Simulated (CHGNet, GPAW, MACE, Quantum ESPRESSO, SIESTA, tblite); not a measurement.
# LaC2 with scattered vacancies (105 atoms): other programs against plane waves

One geometry of LaC2 with scattered vacancies (105 atoms) is solved by several programs and methods. How far do their forces lie from a plane-wave PBE run?

Results are calculated, not measured.

**1. The structure**

The cell holds 105 atoms (35 La and 70 C), with edges of 11.80, 11.80 and 13.14 Å. Recipe: I4/mmm (COD entry) LaC2 (cell 3.934, 3.934, 6.572, 90, 90, 90), 3 x 3 x 2 conventional cells, 1 La, 2 C removed at random; not relaxed, displaced by a Gaussian of 0.02 Å. Then every atom was moved at random, 0.02 Å r.m.s. a Cartesian component. The density is 5.17 g/cm³.

**2. The reference input**

Quantum ESPRESSO 7.5: Kohn-Sham DFT, PBE, SSSP efficiency 1.3.0 pseudopotentials, plane waves. Its input, pw.in:

```
&control
  calculation = 'scf'
  pseudo_dir = './pseudo'
  outdir = './tmp'
  disk_io = 'none'
  tprnfor = .true.
  tstress = .true.
/
&system
  ibrav = 0
  nat = 105
  ntyp = 2
  ecutwfc = 60
  ecutrho = 480
  nosym = .true.
  occupations = 'smearing'
  smearing = 'fd'
  degauss = 0.003675
/
&electrons
  conv_thr = 5.3e-07
  electron_maxstep = 100
  mixing_beta = 0.2
  mixing_mode = 'local-TF'
  diagonalization = 'david'
/
ATOMIC_SPECIES
La 138.905 La.upf
C 12.011 C.upf
CELL_PARAMETERS angstrom
11.80200 0.00000 0.00000
0.00000 11.80200 0.00000
0.00000 0.00000 13.14400
ATOMIC_POSITIONS crystal
La 0.00162 0.00128 0.99856
La 0.17071 0.16917 0.24982
C 0.99867 0.99958 0.20267
C 0.99916 0.99904 0.30038
[... 99 atom lines left out ...]
C 0.83353 0.83417 0.95207
C 0.83220 0.82912 0.54676
K_POINTS gamma
```

```console
$ OMP_NUM_THREADS=1 mpirun -np 4 pw.x -in pw.in > output.txt
```

Run time: 16 min. Hardware: 4 MPI ranks of Arm Neoverse V2, shared host; peak memory 13 GiB; 64 min of CPU time.

It converged with an r.m.s. force component of 1.3 eV/Å and a pressure of 1.7 GPa.

**3. The other programs**

- CHGNet: machine-learned potential, published weights.
- MACE: machine-learned potential, published weights.
- Quantum ESPRESSO 7.5: plane waves; labels (QE) give functional, pseudopotential set and cutoffs of waves/density.
- SIESTA 5.4.2: numerical atomic orbitals, whose automatically made sets are far from complete, with PseudoDojo norm-conserving potentials that we converted to its format (checked against plane waves on the same files for H, C, O, Si, Ge and Ca alone); labels give functional, basis size, energy shift and mesh cutoff.
- tblite 0.8.0: extended tight binding, driven from Python.

All use the same cell and atoms, and the electronic-structure runs the same k-mesh.

**4. Side by side**

Differences are against the reference: forces as r.m.s. over components, share as that over the reference's r.m.s. force, slope as the fitted ratio of a run's forces to the reference's.

```csv
run,"Δ force, r.m.s. (meV/Å)",share (%),slope,Δ pressure (GPa),cores,CPU time,memory (GiB)
reference,-,-,-,-,4,64 min,13
CHGNet r2SCAN potential,250,19.7,0.859,-1.45,1,-,-
MACE MP-0b2 small potential,237,18.7,1.043,0.0482,1,-,-
MACE MP-0b3 medium potential,234,18.5,1.012,-0.273,1,-,-
"QE PBE, sssp-1.3.0-efficiency, 35/280 Ry (coarse)",19.1,1.50,1.010,-0.887,4,29 min,6.2
"SIESTA PBE, DZP, shift 0.01 Ry, mesh 200 Ry",806,63.6,1.299,3.61,2,-,-
"SIESTA PBE, DZP, shift 0.01 Ry, mesh 300 Ry",807,63.7,1.299,3.60,4,-,-
"SIESTA PBE, SZ, shift 0.01 Ry, mesh 300 Ry (coarse)",2660,210,1.716,3.61,1,-,-
"SIESTA PBE, SZP, shift 0.01 Ry, mesh 300 Ry (coarse)",1553,123,1.478,4.52,2,-,-
"SIESTA PBE, TZP, shift 0.01 Ry, mesh 300 Ry",708,55.8,1.262,3.31,4,-,-
tblite GFN1-xTB,1475,116,0.767,-0.175,1,-,-
```

Rows marked coarse were listed beforehand as settings not expected to be converged; some can still land near the reference.

Runs without a result: GPAW PBE, LCAO dzp, h 0.2 Å (cut off at its time limit); GPAW PBE, LCAO szp(dzp), h 0.2 Å (stopped at the start); GPAW revPBE, LCAO dzp, h 0.2 Å (stopped at the start); GPAW PBE, LCAO dzp, h 0.16 Å (cut off at its time limit).

CPU time is summed over cores on shared hosts, so it is rough.

**5. What came out**

Forces lie from 1.5 % (QE PBE, sssp-1.3.0-efficiency, 35/280 Ry, coarse) to 210 % (SIESTA PBE, SZ, shift 0.01 Ry, mesh 300 Ry, coarse) of the reference's r.m.s. force of 1.3 eV/Å away from it. The PBE runs in local orbitals, coarse settings apart, differ by 56 % (SIESTA PBE, TZP, shift 0.01 Ry, mesh 300 Ry) to 64 % (SIESTA PBE, DZP, shift 0.01 Ry, mesh 300 Ry); basis, grid and potentials can all enter, and differences of this size make the forces unusable. Tight binding differs by 116 % (tblite GFN1-xTB); it is another model, with fitted parameters of its own, and the xTB methods hold dispersion. Machine-learned potentials differ by 18 % (MACE MP-0b3 medium potential) to 20 % (CHGNet r2SCAN potential); they were trained on other programs' data, some at another functional.

Runs with settings chosen to be coarse differ by 1.5 % (QE PBE, sssp-1.3.0-efficiency, 35/280 Ry) to 210 % (SIESTA PBE, SZ, shift 0.01 Ry, mesh 300 Ry), their programs' other errors included. From SIESTA PBE, DZP, shift 0.01 Ry, mesh 200 Ry to the finer SIESTA PBE, DZP, shift 0.01 Ry, mesh 300 Ry the share goes from 63.6 to 63.7 %, so the grid isn't what parts these runs from the reference. Pressures at PBE, coarse settings apart, lie +3.31 to +3.61 GPa from the reference's.

**Limits.** Periodic xTB results under one method name differ between programs and library versions. The reference's pressure holds the uncorrected Pulay stress of its 60 Ry basis, so small pressure differences may be the reference's own error. The electron count is odd in these runs, and they have no spin polarisation, so the unpaired electron is spread evenly over both spins. Machine-learned potentials mimic data converged in k, so the reference's own k-point error enters their differences. The runs have no spin polarisation, so any moments at edges, vacancies or dangling bonds can't form. The electron count is odd and the run has no spin polarisation, so levels at the top are partly filled by construction. The electronic-structure runs sample only Γ, in a cell whose shortest periodic width is 12 Å, which is coarse for a cell with partly filled levels. Spin–orbit coupling is left out, which matters for the levels of the heavy elements. The reference's pressure of 1.7 GPa reflects the volume that the recipe set, positions that aren't this level's minimum and the coarse k-sampling. Where levels are smeared, the DFT runs use Fermi–Dirac occupations at 580 K (0.05 eV), and energies are free energies. The atoms were displaced at random, and shares hang on the size of the forces that this gives. The reference's cutoffs and mesh weren't converged further here.

[Logs are printed without paths, hosts, clocks, repeated set-up lines and the standing remarks that a program may print on its own settings, such as how far it seeks lower states.]

[Hosts, paths, dates, database ids (printed as entryN), source tags and the programs' standing remarks are cut or masked in the printed files.]

[Cells were taken only where this reference lay near another plane-wave run.]
